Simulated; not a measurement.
# Bands by layer and vacuum level of the (111) face of fcc Ag (6-atom slab), part 3 of 3

Aim: the bands that angle-resolved photoemission would see on the (111) face of fcc Ag (6-atom slab), and the vacuum level. Spin–orbit coupling is left out of the bands unless a step names it.

What experiments report for this system:
- Work function, clean surface: 4.62 eV (UPS secondary electron cut-off; sputtered and annealed single-crystal surface; 295 K). “Impact of fluorination on interface energetics and growth of pentacene on Ag(111)”, 2020, pmc:7492695.
- Core-level shift, Ag 3d5/2 surface core-level shift magnitude, toward lower binding energy than bulk: -100 meV (core-level photoemission, earlier experiment; clean Ag(111); Literature estimate (Andersen et al.); surface component hard to discern from bulk; this paper's own fit gives 150 meV.). Quoted in “Atomic Undercoordination in Ag Islands on Ru(0001) Grown via Size-Selected Cluster Deposition: An Experimental and Theoretical High-Resolution Core-Level Photoemission Study”, 2021, pmc:8279646.
- Work function, clean Ag(111) surface: 4.48 eV (synchrotron photoelectron spectroscopy, secondary electron cut-off; sputtered and annealed single crystal in UHV). “Robust Dipolar Layers between Organic Semiconductors and Silver for Energy-Level Alignment”, 2023, arxiv:2312.08233.

DFT, PBEsol, plane-wave PAW, scalar-relativistic; PAW set soft_1.

So far, work function, upper face (eV): step 2 (relaxation) 4.54; step 3 (layer-resolved bands, DOS and potential) 4.59.

### 4. Z+1 stand-in on atom 1

System of this step: CdAg23. The cell holds 24 atoms: 1 Cd and 23 Ag. Its edges and angles: a = 5.778 Å, b = 5.778 Å, c = 24.794 Å, α = 90.0°, β = 90.0°, γ = 60.0°. It derives from Ag. Regions: L1, 4 atoms (1 Cd and 3 Ag); L2, 4 atoms (4 Ag); L3, 4 atoms (4 Ag); mid, 4 atoms (4 Ag); rest, 8 atoms (8 Ag). Vacuum lies along c.

An atom with a screened core hole acts much like the next element, so total energies with that element on different sites give core-level shifts. The cell is repeated 2×2×1 to part the stand-in from its images.

input.yaml

```yaml
crystal:
  lattice:
    - [5.777769509, -1.0e-10, 0.0]
    - [2.8888847545, 5.003695172, 0.0]
    - [0.0, 0.0, 24.7938226239]
  atoms:
    - { symbol: Cd, position: [0.0, 0.0, 0.7330990201] }
    - { symbol: Ag, position: [0.0, 0.5, 0.7330990201] }
    - { symbol: Ag, position: [0.5, 0.0, 0.7330990201] }
    - { symbol: Ag, position: [0.5, 0.5, 0.7330990201] }
    - { symbol: Ag, position: [0.1666666667, 0.1666666667, 0.6403465982] }
    - { symbol: Ag, position: [0.1666666667, 0.6666666667, 0.6403465982] }
    - { symbol: Ag, position: [0.6666666667, 0.1666666667, 0.6403465982] }
    - { symbol: Ag, position: [0.6666666667, 0.6666666667, 0.6403465982] }
    - { symbol: Ag, position: [0.3333333333, 0.3333333333, 0.547567585] }
    - { symbol: Ag, position: [0.3333333333, 0.8333333333, 0.547567585] }
    - { symbol: Ag, position: [0.8333333333, 0.3333333333, 0.547567585] }
    - { symbol: Ag, position: [0.8333333333, 0.8333333333, 0.547567585] }
    - { symbol: Ag, position: [0.0, 0.0, 0.452432415] }
    - { symbol: Ag, position: [0.0, 0.5, 0.452432415] }
    - { symbol: Ag, position: [0.5, 0.0, 0.452432415] }
    - { symbol: Ag, position: [0.5, 0.5, 0.452432415] }
    - { symbol: Ag, position: [0.1666666667, 0.1666666667, 0.3596534018] }
    - { symbol: Ag, position: [0.1666666667, 0.6666666667, 0.3596534018] }
    - { symbol: Ag, position: [0.6666666667, 0.1666666667, 0.3596534018] }
    - { symbol: Ag, position: [0.6666666667, 0.6666666667, 0.3596534018] }
    - { symbol: Ag, position: [0.3333333333, 0.3333333333, 0.2669009799] }
    - { symbol: Ag, position: [0.3333333333, 0.8333333333, 0.2669009799] }
    - { symbol: Ag, position: [0.8333333333, 0.3333333333, 0.2669009799] }
    - { symbol: Ag, position: [0.8333333333, 0.8333333333, 0.2669009799] }
kpoints:
  mp_grid: { grid: [6, 6, 1] }
scf:
  occupations: { method: fermi_dirac, width: 0.05 }
  n_extra_bands: 10
hamiltonian:
  xc: pbesol
  pseudopotentials: { kind: paw, paw: { folder: soft_1 }, xc_functional: pbe }
output:
  forces: true
  write_potential: true
  volumetric_format: []
efield:
  axis: 3
  dipole_correction: true
```

Started as:

```sh
> dft run input.yaml --threads 8 --pin off --max-ram 22528MiB --backend cpu --events-out ev --progress --plain --runs-dir out
```

Numbers of over 12 decimals in the logs are rounded to 6 here.

The log of the run:

```text
[...]
Crystal: 24 atoms, lattice volume = 716.794 Å³
Basis set: ecut = 420 eV, 14063 PW (Γ), exchange–correlation on 80×80×360 points (8 copies of the dense FFT grid, shifted against one another)
Bands: 239, of which v1, the nominal top of the filled ones, is band 229 counted from 1 (228 counted from 0)
Symmetry: 6 space group operations
[...]
k-points: 7 of 36 (time reversal used)
[...]
SCF iter   1: F=—  HF=-181201.211852 eV  |F-HF|=—  |Δ(HF+E_count)|=         —  Δρ=5.84e-2  dr2=2.75e1  ethr=3.10e-3  p=-0.000 e·Å  D=-8.58e-8 V/Å  ΔV_dip=0.00 eV  dr2_dipole=1.69e-1  V_vac-E_F(+/−)=4.72/4.72 eV  ⟨swp⟩=6.0  Hψ=6137  notcnv=0
efield: sawtooth ramp at fractional position 0.9500 (placed from the atoms, in the widest stretch of the axis that holds none; the zero of the levels goes with the place), width 0.1000; the density the first Hamiltonian is built on has a dipole p = -0.000 e·Å; the dipole correction subtracts the counter field D = -8.58e-8 V/Å, which shifts the + side's vacuum level by +0.00 eV against the − side's; the planar-averaged density in the ramp window peaks in size at 3.7e-5 e/Å³
[...]
SCF iter   2: F=—  HF=-181204.848066 eV  |F-HF|=—  |Δ(HF+E_count)|=    3.64e0  Δρ=7.82e-2  dr2=3.71e1  ethr=3.10e-3  p=0.009 e·Å  D=2.36e-3 V/Å  ΔV_dip=-0.06 eV  dr2_dipole=3.37e-3  V_vac-E_F(+/−)=4.45/4.50 eV  ⟨swp⟩=3.0  Hψ=4537  notcnv=0  defer=8
[...]
SCF iter  10: F=-181193.818488 eV  HF=-181193.818488 eV  |F-HF|=1.57e-8  |Δ(HF+E_count)|=   1.64e-8  Δρ=2.33e-6  dr2=4.49e-8  ethr=2.19e-11  p=0.000 e·Å  D=1.23e-4 V/Å  ΔV_dip=-0.00 eV  dr2_dipole=4.09e-9  V_vac-E_F(+/−)=4.50/4.50 eV  ⟨swp⟩=14.6  Hψ=13571  notcnv=0
WARN: efield: at this solve's end the planar-averaged density reaches 2.43e-5 e/Å³ inside the ramp window [0.9097, 0.0903] (bound 1e-5 e/Å³); the window's nearer edge stands 4.38 Å from this solve's nearest atom along the axis. Its work functions, free energy, forces, stress, dipole, levels and responses can be off, and this figure does not tell by how much. A short vacuum, a low `basis.ecutwfc` or `basis.ecutrho_ratio` and negative occupations (`scf.occupations.method`) can put density there. See the manual's quickstart, § The vacuum guard
SCF 1 converged in 10 iterations: F = -181193.818488 eV  dr2 = 4.49e-8
[...]
SCF converged after 10 iterations
Free energy (F): -181193.818488 eV
[...]
Internal energy: -181193.750675 eV  (E = F + TS)
E sigma→0 (E₀):  -181193.784582 eV
Entropy (-TS):   -0.067812 eV (-2.826 meV/atom)
Fermi energy:    7.884064 eV
Dipole field:    D = 0.000168 V/Å  (p = 0.000667 e·Å, saw-weighted, corrected)
Work function:   Φ+ = 4.4984 eV   Φ− = 4.5026 eV
Levels:          The Fermi level and band energies are counted from a zero that moves with the ramp; work functions are not
Vacuum region:   at the solve's end the planar-averaged density reaches 2.43e-5 e/Å³ inside the ramp window [0.9097, 0.0903] (bound 1e-5 e/Å³)
[...]
--- Forces (eV/Å), atoms counted from 1 ---
  atom   1  Cd     0.00000000     0.00000000     0.37098568
  atom   2  Ag     0.00267287    -0.00154318     0.03083742
  atom   3  Ag     0.00000000     0.00308636     0.03083742
  atom   4  Ag    -0.00267287    -0.00154318     0.03083742
  atom   5  Ag     0.08181704     0.04723709    -0.11821906
  atom   6  Ag    -0.00000000    -0.09447418    -0.11821906
  atom   7  Ag    -0.08181704     0.04723709    -0.11821906
  atom   8  Ag    -0.00000000     0.00000000    -0.03389495
  atom   9  Ag    -0.00000000    -0.00000000    -0.18289892
  atom  10  Ag    -0.00200591     0.00115811    -0.14973420
  atom  11  Ag    -0.00000000    -0.00231622    -0.14973420
  atom  12  Ag     0.00200591     0.00115811    -0.14973420
  atom  13  Ag     0.00000000     0.00000000     0.12247602
  atom  14  Ag     0.00145593    -0.00084058     0.13340210
  atom  15  Ag     0.00000000     0.00168117     0.13340210
  atom  16  Ag    -0.00145593    -0.00084058     0.13340210
  atom  17  Ag     0.00645625     0.00372752     0.02193995
  atom  18  Ag    -0.00000000    -0.00745503     0.02193995
  atom  19  Ag    -0.00645625     0.00372752     0.02193995
  atom  20  Ag     0.00000000    -0.00000000     0.00867245
  atom  21  Ag     0.00000000    -0.00000000    -0.01204790
  atom  22  Ag    -0.00762132     0.00440017    -0.00932727
  atom  23  Ag    -0.00000000    -0.00880034    -0.00932727
  atom  24  Ag     0.00762132     0.00440017    -0.00932727
  max |Σ_I F_I| component: 1.08e-5 eV/Å
--- Band table (eV; the first three rows and the last of 7) ---
  k-point 0: bands = [... 225 lower, 7.9092, 8.0906, 8.0906, 8.1729, 8.6176, 8.6176, 8.7556, 8.9606, ... 6 higher]
  k-point 1: bands = [... 225 lower, 7.4705, 7.5307, 7.8483, 7.8510, 8.2664, 8.3516, 8.3533, 8.4218, ... 6 higher]
  k-point 2: bands = [... 225 lower, 7.3053, 7.3830, 7.6231, 7.6724, 8.2585, 8.3076, 8.3326, 8.7058, ... 6 higher]
  k-point 6: bands = [... 225 lower, 6.5774, 6.7171, 6.7195, 8.1014, 8.2402, 8.2429, 9.8094, 9.9393, ... 6 higher]
```

Elapsed: 22 s, on 8 threads of AMD EPYC 7B13 (Zen 3), shared host; peak memory 5.3 GiB.

This step gave:

```yaml
free_energy: -181193.8185 eV
energy_at_zero_smearing: -181193.7846 eV
smearing_term_ts: 0.06781 eV
fermi_energy: 7.884 eV
symmetry_operations: 6
```

### 5. Z+1 stand-in on atom 5

System of this step: CdAg23. The cell holds 24 atoms: 23 Ag and 1 Cd. Cell: a = 5.778 Å, b = 5.778 Å, c = 24.794 Å, α = 90.0°, β = 90.0°, γ = 60.0°. It derives from Ag. Regions: L1, 4 atoms (4 Ag); L2, 4 atoms (1 Cd and 3 Ag); L3, 4 atoms (4 Ag); mid, 4 atoms (4 Ag); rest, 8 atoms (8 Ag). Vacuum lies along c.

The same swap on atom 5.

input.yaml: that of step 4 with these lines changed.

```diff
@@ -6,3 +6,3 @@
   atoms:
-    - { symbol: Cd, position: [0.0, 0.0, 0.7330990201] }
+    - { symbol: Ag, position: [0.0, 0.0, 0.7330990201] }
     - { symbol: Ag, position: [0.0, 0.5, 0.7330990201] }
@@ -10,3 +10,3 @@
     - { symbol: Ag, position: [0.5, 0.5, 0.7330990201] }
-    - { symbol: Ag, position: [0.1666666667, 0.1666666667, 0.6403465982] }
+    - { symbol: Cd, position: [0.1666666667, 0.1666666667, 0.6403465982] }
     - { symbol: Ag, position: [0.1666666667, 0.6666666667, 0.6403465982] }
```

The log of the run:

```text
[...]
Crystal: 24 atoms, lattice volume = 716.794 Å³
Basis set: ecut = 420 eV, 14063 PW (Γ), exchange–correlation on 80×80×360 points (8 copies of the dense FFT grid, shifted against one another)
Bands: 239, of which v1, the nominal top of the filled ones, is band 229 counted from 1 (228 counted from 0)
Symmetry: 6 space group operations
[...]
k-point 0: bands = [... 225 lower, 7.9259, 8.0699, 8.0699, 8.1628, 8.3899, 8.6443, 8.6443, 8.9497, ... 6 higher]
  k-point 1: bands = [... 225 lower, 7.3367, 7.5950, 7.8298, 7.8299, 8.2962, 8.3607, 8.4137, 8.4167, ... 6 higher]
  k-point 2: bands = [... 225 lower, 7.1201, 7.2484, 7.6397, 7.6613, 8.3109, 8.3620, 8.4093, 8.6898, ... 6 higher]
  k-point 6: bands = [... 225 lower, 6.6392, 6.6548, 6.6984, 8.0676, 8.2282, 8.2438, 9.8168, 9.9466, ... 6 higher]
[key lines of the parts left out:]
SCF converged after 10 iterations
Free energy (F): -181193.673703 eV
Fermi energy:    7.896633 eV
Dipole field:    D = -0.001431 V/Å  (p = -0.005667 e·Å, saw-weighted, corrected)
Work function:   Φ+ = 4.5372 eV   Φ− = 4.5018 eV
```

It took 23 s on 8 threads; peak memory 5.4 GiB.

Numbers from this step:

```
free energy             : -181193.6737 eV
energy at zero smearing : -181193.6416 eV
smearing term TS        : 0.06425 eV
Fermi energy            : 7.897 eV
```

### 6. Z+1 stand-in on atom 9

System of this step: CdAg23. The cell holds 24 atoms: 23 Ag and 1 Cd. Its edges and angles: a = 5.778 Å, b = 5.778 Å, c = 24.794 Å, α = 90.0°, β = 90.0°, γ = 60.0°. It derives from Ag. Regions: L1, 4 atoms (4 Ag); L2, 4 atoms (4 Ag); L3, 4 atoms (1 Cd and 3 Ag); mid, 4 atoms (4 Ag); rest, 8 atoms (8 Ag). Vacuum lies along c.

The same swap on atom 9.

input.yaml: that of step 5 with these lines changed.

```diff
@@ -10,3 +10,3 @@
     - { symbol: Ag, position: [0.5, 0.5, 0.7330990201] }
-    - { symbol: Cd, position: [0.1666666667, 0.1666666667, 0.6403465982] }
+    - { symbol: Ag, position: [0.1666666667, 0.1666666667, 0.6403465982] }
     - { symbol: Ag, position: [0.1666666667, 0.6666666667, 0.6403465982] }
@@ -14,3 +14,3 @@
     - { symbol: Ag, position: [0.6666666667, 0.6666666667, 0.6403465982] }
-    - { symbol: Ag, position: [0.3333333333, 0.3333333333, 0.547567585] }
+    - { symbol: Cd, position: [0.3333333333, 0.3333333333, 0.547567585] }
     - { symbol: Ag, position: [0.3333333333, 0.8333333333, 0.547567585] }
```

The log of the run:

```text
[...]
Crystal: 24 atoms, lattice volume = 716.794 Å³
Basis set: ecut = 420 eV, 14063 PW (Γ), exchange–correlation on 80×80×360 points (8 copies of the dense FFT grid, shifted against one another)
Bands: 239, of which v1, the nominal top of the filled ones, is band 229 counted from 1 (228 counted from 0)
Symmetry: 6 space group operations
[...]
k-point 0: bands = [... 225 lower, 7.9349, 7.9545, 8.1445, 8.1445, 8.5742, 8.5742, 8.6148, 8.9267, ... 6 higher]
  k-point 1: bands = [... 225 lower, 7.3267, 7.6450, 7.8329, 7.8810, 8.3015, 8.3393, 8.3670, 8.4142, ... 6 higher]
  k-point 2: bands = [... 225 lower, 7.1047, 7.2118, 7.6983, 7.7050, 8.3096, 8.3259, 8.4136, 8.6915, ... 6 higher]
  k-point 6: bands = [... 225 lower, 6.6064, 6.6518, 6.7099, 8.1199, 8.1757, 8.2098, 9.8097, 9.9731, ... 6 higher]
[key lines of the parts left out:]
SCF converged after 10 iterations
Free energy (F): -181193.679176 eV
Fermi energy:    7.892961 eV
Dipole field:    D = -0.000165 V/Å  (p = -0.000653 e·Å, saw-weighted, corrected)
Work function:   Φ+ = 4.5334 eV   Φ− = 4.5293 eV
```

The job ended after 23 s (8 threads; peak memory 5.3 GiB).

This step gave:

- free energy: -181193.6792 eV
- energy at zero smearing: -181193.6443 eV
- smearing term TS: 0.06983 eV
- Fermi energy: 7.893 eV

### 7. Z+1 stand-in on atom 13

System of this step: CdAg23. The cell holds 24 atoms: 23 Ag and 1 Cd. Its edges and angles: a = 5.778 Å, b = 5.778 Å, c = 24.794 Å, α = 90.0°, β = 90.0°, γ = 60.0°. It derives from Ag. Regions: L1, 4 atoms (4 Ag); L2, 4 atoms (4 Ag); L3, 4 atoms (4 Ag); mid, 4 atoms (1 Cd and 3 Ag); rest, 8 atoms (8 Ag). Vacuum lies along c.

The same swap on atom 13.

input.yaml: that of step 6 with these lines changed.

```diff
@@ -14,3 +14,3 @@
     - { symbol: Ag, position: [0.6666666667, 0.6666666667, 0.6403465982] }
-    - { symbol: Cd, position: [0.3333333333, 0.3333333333, 0.547567585] }
+    - { symbol: Ag, position: [0.3333333333, 0.3333333333, 0.547567585] }
     - { symbol: Ag, position: [0.3333333333, 0.8333333333, 0.547567585] }
@@ -18,3 +18,3 @@
     - { symbol: Ag, position: [0.8333333333, 0.8333333333, 0.547567585] }
-    - { symbol: Ag, position: [0.0, 0.0, 0.452432415] }
+    - { symbol: Cd, position: [0.0, 0.0, 0.452432415] }
     - { symbol: Ag, position: [0.0, 0.5, 0.452432415] }
```

The log of the run:

```text
[...]
Crystal: 24 atoms, lattice volume = 716.794 Å³
Basis set: ecut = 420 eV, 14063 PW (Γ), exchange–correlation on 80×80×360 points (8 copies of the dense FFT grid, shifted against one another)
Bands: 239, of which v1, the nominal top of the filled ones, is band 229 counted from 1 (228 counted from 0)
Symmetry: 6 space group operations
[...]
k-point 0: bands = [... 225 lower, 7.9349, 7.9545, 8.1445, 8.1445, 8.5742, 8.5742, 8.6148, 8.9267, ... 6 higher]
  k-point 1: bands = [... 225 lower, 7.3267, 7.6450, 7.8329, 7.8810, 8.3015, 8.3393, 8.3670, 8.4142, ... 6 higher]
  k-point 2: bands = [... 225 lower, 7.1047, 7.2118, 7.6983, 7.7050, 8.3096, 8.3259, 8.4136, 8.6915, ... 6 higher]
  k-point 6: bands = [... 225 lower, 6.6064, 6.6518, 6.7099, 8.1199, 8.1757, 8.2098, 9.8097, 9.9731, ... 6 higher]
[key lines of the parts left out:]
SCF converged after 10 iterations
Free energy (F): -181193.679176 eV
Fermi energy:    7.892950 eV
Dipole field:    D = 0.000144 V/Å  (p = 0.000571 e·Å, saw-weighted, corrected)
Work function:   Φ+ = 4.5296 eV   Φ− = 4.5332 eV
```

It took 23 s on 8 threads; peak memory 5.3 GiB; 3 min of CPU time.

### 8. Shifts from the Z+1 runs

An atom with a screened core hole acts like the next element, so the difference of two such total energies is the shift between the two sites; positive is more bound. Shifts count from the last listed atom of each element.

```csv
atom,region,replaced by,shell meant,free energy (eV),shift (eV)
Ag1,layer 1,Cd,3d,-181193.818,-0.14
Ag5,layer 2,Cd,3d,-181193.674,+0.01
Ag9,layer 3,Cd,3d,-181193.679,-0.00
Ag13,middle,Cd,3d,-181193.679,+0.00
```

The stand-in's nearest image is 5.8 Å away. The method gives no absolute levels and the same shift for every shell of an atom. Sites with equal energies can be equivalent by symmetry.

### 9. Outcome

| Quantity | Value |
| --- | --- |
| work function | 4.59 eV |
| states held at the top | -2.61 eV at M (50 % on each face) |
| Ag 4d centre of the filled part above −10 eV, from the plotted curve, layer 1 | -4.08 eV |
| Ag 4d centre of the filled part above −10 eV, from the plotted curve, layer 3 | -4.32 eV |
| Ag 4d centre of the filled part above −10 eV, from the plotted curve, middle | -4.32 eV |
| Ag core shifts among the listed atoms, from the last listed one | -0.14 to +0.01 eV |

The Fermi level of the (111) face of fcc Ag (6-atom slab) lies 4.59 eV below the vacuum. 1 level of weight over 0.3 between −3.0 and 3.0 eV at the labelled points keeps to the outer layers (over 36 % in the top region, under 6 % in the middle), as surface states do (in so thin a slab a quantum-well level with a node in the middle can look the same); it lies at -2.61 eV (M). Core shifts by the Z+1 route: Ag -0.14 to +0.01 eV. At 21.2 eV the valence spectrum has its highest listed peaks within 9.15 eV at 3.0 eV (Ag 4d), 3.5 eV (Ag 4d), 4.5 eV (Ag 4d), 5.2 eV (Ag 4d) and 5.7 eV (Ag 4d). At 1486.7 eV the valence spectrum has its highest listed peaks within 9.15 eV at 3.0 eV (Ag 4d), 3.5 eV (Ag 4d), 4.5 eV (Ag 4d), 5.2 eV (Ag 4d) and 5.8 eV (Ag 4d). The shell named is the one with most of the intensity, cross sections included, not always the one with most states there. In the main run, from 1486.7 eV towards hard X-rays the Ag 5s share grows by 16 points, as its cross section falls more slowly with photon energy than those of the shells it gains on. Against experiment, the work function is 4.59 eV here and 4.62 eV measured (“Impact of fluorination on interface energetics and growth of pentacene on Ag(111)”, 2020, pmc:7492695), alike to 0.05 eV. Against experiment, the first-layer core-level shift (negative is less bound) is -0.14 eV here and -0.10 eV measured (quoted in “Atomic Undercoordination in Ag Islands on Ru(0001) Grown via Size-Selected Cluster Deposition: An Experimental and Theoretical High-Resolution Core-Level Photoemission Study”, 2021, pmc:8279646), alike to 0.05 eV. Papers on this face give 4.48 to 4.72 eV, so a single measurement carries that much doubt. Small or evenly spaced maxima in the DOS and spectra can be ripples of the k-mesh or the slab's few quantum-well levels. Spin–orbit coupling is left out, which matters for the heavy atoms here. The slab's own atoms span 11.6 Å, so bulk bands appear as a few quantum-well levels, and states of the two faces can mix. The program warns of density or levels in the vacuum in some of these runs, so vacuum levels and energy differences can be a little off.

[Logs are printed without paths, hosts, clocks, repeated set-up lines and the standing remarks that a program may print on its own settings, such as how far it seeks lower states.]

[Hosts, paths, dates, database ids (printed as entryN), source tags and the programs' standing remarks are cut or masked in the printed files.]

[Maps of the electrostatic potential energy from the program leave out the sawtooth potential of an applied field or a dipole correction, so their vacuum need not be flat; work functions include it.]
